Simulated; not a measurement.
# How NaI (Fm-3m) expands on warming, part 2 of 5

How much does NaI expand with temperature?

Measurements to reproduce:
- volume expansion coefficient 135 1e-6/K near room temperature (given in “Descriptors for thermal expansion in solids”, 2017, arXiv:1701.03966)

DFT LDA, scalar-relativistic, plane waves, PAW.

So far. Step 2 (A first coarse run): The start is under -1.6 GPa at this level and looks like an insulator or semiconductor on this mesh.

## 4. A second relaxation

The relaxation is run once more from where the first one ended, as the script does after a large change of volume or of the gap, with mesh and occupations reviewed.

File input.yaml:

```yaml
crystal:
  lattice:
    - [0.0, 3.1312689641, 3.1312689641]
    - [3.1312689641, 0.0, 3.1312689641]
    - [3.1312689641, 3.1312689641, 0.0]
  atoms:
    - { symbol: Na, position: [0.0, 0.0, 0.0] }
    - { symbol: I, position: [0.5, 0.5, 0.5] }
kpoints:
  mp_grid: { grid: [6, 6, 6] }
hamiltonian:
  xc: lda
scf:
  occupations: { method: gaussian, width: 0.02 }
output:
  forces: true
  stress: true
  eigenvalues: true
  write_density: true
  write_potential: true
  elf: true
  volumetric_format: npy
relax:
  adjacent_minimum: "off"
  f_tol: 0.005
  max_steps: 80
  cell: { stress_tol: 0.05 }
```

Command:

```
$ dft run input.yaml --threads 4 --pin off --max-ram 16384MiB --backend cpu --events-out ev --progress --plain --runs-dir out
```

Numbers of over 12 decimals in the logs are rounded to 6 here.

The program printed:

```text
[...]
Crystal: 2 atoms, lattice volume = 61.403 Å³
Basis set: ecut = 420 eV, 1243 PW (Γ)
Bands: 17, of which v1, the nominal top of the filled ones, is band 13 counted from 1 (12 counted from 0)
Symmetry: 48 space group operations
[...]
k-points: 16 of 216
[...]
SCF iter   1: F=—  HF=-8825.016280 eV  |F-HF|=—  |Δ(HF+E_count)|=         —  Δρ=5.63e-3  dr2=7.48e-3  ethr=1.77e-3  ⟨swp⟩=6.2  Hψ=1468  notcnv=0
[...]
SCF iter   6: F=-8825.010782 eV  HF=-8825.010782 eV  |F-HF|=4.29e-9  |Δ(HF+E_count)|=   2.86e-8  Δρ=2.55e-6  dr2=5.19e-9  ethr=9.89e-11  ⟨swp⟩=6.7  Hψ=1845  notcnv=0
SCF 1 converged in 6 iterations: F = -8825.010782 eV  dr2 = 5.19e-9
[...]
relax step   1: F+E_penalty+E_count = -8825.01078197 eV  Δ(F+E_penalty+E_count) = +0.000e0 eV  max|allowed force component| = 8.756e-29 eV/Å  Δτ_max = 0.0000 Å  P = -0.024 GPa  Ω = 61.403 Å³  (6 SCF iters, dr2 threshold 1.00e-7 eV, accepted)
[...]
SCF iter   6: F=-8825.010782 eV  HF=-8825.010782 eV  |F-HF|=1.46e-11  |Δ(HF+E_count)|=  1.09e-11  Δρ=1.63e-7  dr2=1.19e-11  ethr=1.00e-12  ⟨swp⟩=6.4  Hψ=1197  notcnv=0
SCF 2 converged in 6 iterations: F = -8825.010782 eV  dr2 = 1.19e-11
relax step   2: F+E_penalty+E_count = -8825.01078197 eV  Δ(F+E_penalty+E_count) = -2.205e-9 eV  max|allowed force component| = 1.144e-28 eV/Å  Δτ_max = 0.0000 Å  P = -0.024 GPa  Ω = 61.403 Å³  stress off target by 2.41e-2 GPa  SCF on the basis re-selected at this cell (its energy is not comparable with the rows above)  (6 SCF iters)
basis re-selected at this cell: Δ(F+E_penalty+E_count) = -2.205e-9 eV, ΔP = -0.000 GPa vs the last step (what re-selecting the basis moved, of the pressure what is left beyond the Pulay correction that the steps carried, after the strain that the cell walked since its last selection, with what the two solves' SCF thresholds leave and, on support functions, any second-order correction that the steps lacked; it is no m [...]
SCF converged after 6 iterations
Free energy (F): -8825.010782 eV
[...]
Internal energy: -8825.010782 eV  (E = F + TS)
E sigma→0 (E₀):  -8825.010782 eV
Fermi energy:    5.545333 eV
[...]
--- Stress (GPa, compression-positive) ---
       -0.024073       0.000000      -0.000000
        0.000000      -0.024073       0.000000
       -0.000000       0.000000      -0.024073
  P = ⅓ Tr σ = -0.0241 GPa (-0.241 kbar)
--- Band table (eV; the first three rows and the last of 16) ---
  k-point 0: bands = [... 9 lower, -7.6655, 3.7374, 3.7374, 3.7374, 7.3531, 11.5741, 11.5741, 11.5741]
  k-point 1: bands = [... 9 lower, -7.5683, 2.8404, 3.6419, 3.6419, 8.2445, 11.0930, 11.8063, 11.8063]
  k-point 2: bands = [... 9 lower, -7.3593, 1.6170, 3.4660, 3.4660, 8.7177, 11.4034, 11.4034, 12.0363]
  k-point 15: bands = [... 9 lower, -7.1380, 1.7130, 2.3845, 2.6456, 9.0615, 10.0575, 12.4680, 12.4963]
--- Relaxed structure (1 steps of the walk, 1 accepted, 1 SCFs on fresh bases) ---
[...]
cell:  # Å, volume = 61.4032 Å³
    - [0.0, 3.1312689641, 3.1312689641]
    - [3.1312689641, 0.0, 3.1312689641]
    - [3.1312689641, 3.1312689641, 0.0]
  atoms:
    - { symbol: Na, position: [0.0, 0.0, 0.0] }
    - { symbol: I, position: [0.500000, 0.500000, 0.500000] }
```

The job ended after 1.8 s (4 threads of Intel Xeon Platinum 8488C (Sapphire Rapids), shared host; peak memory 0.39 GiB).

Little changed from the start: no atom moved by 0.005 Å and no cell edge by 0.1 %.

Electrostatic potential energy in the ac plane of the conventional cell at fractional y = 0.000, with atoms of Na and I within 0.2 Å of it. With pseudopotentials it is smooth inside the atoms' cores, unlike the true potential.

Ten even steps from '_' (-40 eV) to '@' (9 eV), each cell a mean:
```
__::%%@@@@%%++##@@@@++**@@@@%%++__
==##%%@@@@@@**++**++++%%@@@@@@%%++
%%@@@@@@@@@@%%##****%%@@@@@@@@@@%%
@@@@@@@@@@@@@@@@@@@@@@@@@@@@@@@@@@
@@@@@@@@@@@@@@@@@@@@@@@@@@@@@@@@@@
**##%%@@@@@@@@@@%%%%@@@@@@@@@@%%**
**++##@@@@@@%%##++**%%@@@@@@%%++++
@@##++%%@@@@##::____**%%@@@@**++@@
@@%%++%%@@@@##..____++%%@@@@****@@
%%****%%@@@@%%==..::##@@@@@@##++##
++**%%@@@@@@@@%%####%%@@@@@@%%**++
%%%%@@@@@@@@@@@@@@@@@@@@@@@@@@@@%%
@@@@@@@@@@@@@@@@@@@@@@@@@@@@@@@@@@
@@@@@@@@@@@@@@%%%%%%@@@@@@@@@@@@@@
##%%@@@@@@@@%%**++++##%%@@@@@@%%%%
..++%%@@@@%%****%%##++##@@@@@@##::
__..##@@@@%%++%%@@@@****@@@@%%==__
```
Columns run along a (6.3 Å; values clipped at the 3rd and 97th percentile), rows up along c (6.3 Å), edges of the conventional cell, whose origin can differ from the input's. Atoms in or near the plane, at fractional coordinates: Na at (0.00, 0.00), Na at (0.50, 0.50), I at (0.50, 0.00), I at (0.00, 0.50).

Valence density in the ac plane of the conventional cell at fractional y = 0.000, with atoms of Na and I within 0.2 Å of it. It is the smooth field of the valence electrons, not physical close to the nuclei.

Ten steps, logarithmic in the rise over the least value, from '_' (0 e/Å³) to '@' (17 e/Å³), each cell a mean:
```
@@**::__..::==##@@%%++--..____==%%
++--______..--++**++--::..____..==
__________..::::----::..__________
______________........____________
....__________________________....
--::..______________________..::--
**==--..______--++==..____..::--++
@@##==::____::**@@%%==____..--++%%
@@%%==::..__::##@@@@++____..--**@@
%%**--::____..++##**--____..::++##
==--::..______..::::________::--==
::::..______________________....::
..______________..______________..
____________..::::::..____________
::..______..::--====--..________::
##++..____::--**%%##==::..____--**
@@##::__..::==%%@@@@**--..____++@@
```
Columns run along a (6.3 Å), rows up along c (6.3 Å), edges of the conventional cell, whose origin can differ from the input's. Atoms in or near the plane, at fractional coordinates: Na at (0.00, 0.00), Na at (0.50, 0.50), I at (0.50, 0.00), I at (0.00, 0.50).

ELF in the ac plane of the conventional cell at fractional y = 0.000, with atoms of Na and I within 0.2 Å of it. It is the smooth field of the valence electrons, not physical close to the nuclei.

Values, 9 rows by 16 columns, each cell a mean:
```
0.49 0.45 0.10 0.18 0.65 0.72 0.59 0.40 0.37 0.51 0.68 0.74 0.39 0.05 0.32 0.50
0.16 0.12 0.08 0.09 0.31 0.60 0.71 0.72 0.71 0.72 0.68 0.45 0.15 0.06 0.10 0.15
0.70 0.69 0.57 0.31 0.11 0.13 0.22 0.26 0.27 0.24 0.16 0.08 0.20 0.48 0.66 0.70
0.46 0.58 0.70 0.70 0.35 0.04 0.20 0.42 0.44 0.33 0.07 0.16 0.61 0.74 0.64 0.51
0.29 0.40 0.65 0.75 0.42 0.07 0.45 0.48 0.39 0.55 0.17 0.19 0.69 0.71 0.53 0.28
0.57 0.65 0.72 0.66 0.29 0.04 0.12 0.29 0.33 0.20 0.04 0.14 0.53 0.72 0.68 0.60
0.61 0.58 0.45 0.20 0.09 0.21 0.37 0.43 0.43 0.41 0.29 0.13 0.14 0.35 0.54 0.60
0.20 0.12 0.04 0.11 0.42 0.69 0.72 0.68 0.67 0.70 0.71 0.56 0.23 0.04 0.07 0.17
0.44 0.52 0.15 0.18 0.68 0.72 0.56 0.33 0.33 0.44 0.66 0.75 0.41 0.06 0.40 0.51
```
Columns run along a (6.3 Å), rows up along c (6.3 Å), edges of the conventional cell, whose origin can differ from the input's. Atoms in or near the plane, at fractional coordinates: Na at (0.00, 0.00), Na at (0.50, 0.50), I at (0.50, 0.00), I at (0.00, 0.50).

## 5. Tight relaxation

The relaxation is repeated with tighter thresholds on force and stress, since phonons are sensitive to what is left; a change of mesh or smearing in the input moves the cell too.

input.yaml, the sections that differ from step 4:

```yaml
kpoints:
  mp_grid: { grid: [8, 8, 8] }
scf:
  occupations: { method: fixed }
output:
  forces: true
  stress: true
  eigenvalues: true
relax:
  adjacent_minimum: "off"
  f_tol: 0.001
  max_steps: 60
  cell: { stress_tol: 0.01 }
# crystal, hamiltonian: as in step 4
```

The program printed:

```text
[...]
Crystal: 2 atoms, lattice volume = 61.403 Å³
Basis set: ecut = 420 eV, 1243 PW (Γ)
Bands: 17, of which v1, the nominal top of the filled ones, is band 13 counted from 1 (12 counted from 0)
Symmetry: 48 space group operations
[...]
k-points: 29 of 512
[...]
k-point 28: bands = [... 9 lower, -7.1234, 2.0315, 2.0315, 2.5994, 9.6250, 11.2154, 11.2154, 11.7118]
--- Relaxed structure (3 steps of the walk, 3 accepted, 1 SCFs on fresh bases) ---
[...]
cell:  # Å, volume = 61.3210 Å³
    - [0, 3.129871, 3.129871]
    - [3.129871, 0, 3.129871]
    - [3.129871, 3.129871, 0]
  atoms:
    - { symbol: Na, position: [0, 0, 0] }
    - { symbol: I, position: [0.5, 0.5, 0.5] }
[key lines of the parts left out:]
SCF converged after 8 iterations
Free energy (F): -8825.011081 eV
Fermi energy:    3.750935 eV
P = ⅓ Tr σ = 0.0000 GPa (0.000 kbar)
```

It took 1.6 s on 4 threads; peak memory 0.42 GiB; 5.1 s of CPU time.

Little changed from the start: no atom moved by 0.005 Å and no cell edge by 0.1 %.

Numbers from this step:

| Quantity | Value |
| --- | --- |
| pressure | 2.73e-5 GPa |
| gap on the k-mesh | 3.620 eV |
| volume per atom | 30.66 Å³ |

The residual pressure is 2.7e-5 GPa, small enough for phonons.

[end of part 2 of 5]

[Logs are printed without paths, hosts, clocks, repeated set-up lines and the standing remarks that a program may print on its own settings, such as how far it seeks lower states.]

[Hosts, paths, dates, database ids (printed as entryN), source tags and the programs' standing remarks are cut or masked in the printed files.]

[A step with changed settings may run another functional than the one named; its input shows which.]
